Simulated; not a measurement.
# AlAs (F-43m): pressure against volume, fitted and tested on a withheld row

System: AlAs (F-43m), 1 Al and 1 As in the cell. From the study “AlAs (F-43m): zone-centre modes under pressure”.

Method: DFT LDA, scalar-relativistic, plane waves, PAW; PAW set soft_1. Settings shared by all rows: cutoff 420 eV. The PAW files were made for PBE; the program adapts parts of them to the functional of the run, but their partial waves stay those of PBE, an approximation that was not tested in this session. Only the zone centre was solved, so an instability at another wavevector cannot show here.

Each row is one cell with its response, relaxed at fixed volume as far as symmetry leaves anything free; energies are extrapolated to zero smearing, and E0 is that at rest; shape and atoms are relaxed in each cell where symmetry leaves them free.

Results; the value marked ? is withheld:

```
volume (Å³/atom)  pressure (GPa)
          20.064            9.93
           20.51            7.51
          20.956            5.33
          21.402            3.37
          21.847            1.60
           22.07            0.78
          22.293            0.00
          22.739           -1.43
          23.185           -2.72
          23.631               ?
```

**Question.** Choose a law, fit it, and give the withheld pressure (volume = 23.631 Å³/atom).

**Law.** The bulk modulus is B = −dP/d ln V, and it changes with volume, so the pressure is fitted as a parabola in u = ln(V/22.07). In symbols, P = c0 + c1 u + c2 u², with pressure in GPa.

**Fit.** Least squares on 9 rows gives c0 = 0.77161, c1 = -79.228 and c2 = 175.493.

```
volume (Å³/atom)          u  computed     fit  computed − fit
          20.064  -0.095292      9.93   9.915           0.015
           20.51  -0.073307      7.51   7.523          -0.013
          20.956  -0.051794      5.33   5.346          -0.016
          21.402  -0.030735      3.37   3.372          -0.002
          21.847  -0.010156      1.60   1.594           0.006
           22.07          0      0.78   0.772           0.008
          22.293   0.010054      0.00  -0.007           0.007
          22.739   0.029862     -1.43  -1.438           0.008
          23.185   0.049286     -2.72  -2.707          -0.013
```

At V = 22.07, where u = 0, the slope gives B = −dP/d ln V = 79.2 GPa. The fit crosses zero pressure at u = 0.00996, V = 22.29 Å³/atom.

**Prediction.** At volume = 23.631 Å³/atom, u = 0.06834, so the law predicts -3.823 GPa. The computed value is -3.88 GPa, 0.057 below the prediction (1.5 % of it). The row lies beyond the fitted rows, so this is an extrapolation. The miss is 5.3 times the rms residual of the fit, 0.011.

Wall times in the study that this comes from, which may hold more runs than are used here (LDA, AlAs, 2 atoms, cutoff 420 eV), all on 4 threads of AMD EPYC 7B13 (Zen 3), shared host:

| run | k-mesh | runs | wall time |
| --- | --- | --- | --- |
| cell relaxation | 8×8×8 | 1 | 2.3 s |
| cell relaxation | 12×12×12 | 1 | 2.4 s |
| DFPT phonons and Raman tensors | 12×12×12 | 1 | 96 s |
| SCF | 12×12×12 | 9 | 1.1 to 1.4 s each |
| DFPT phonons | 12×12×12 | 9 | 27 to 32 s each |

[Logs are printed without paths, hosts, clocks, repeated set-up lines and the standing remarks that a program may print on its own settings, such as how far it seeks lower states.]

[Hosts, paths, dates, database ids (printed as entryN), source tags and the programs' standing remarks are cut or masked in the printed files.]
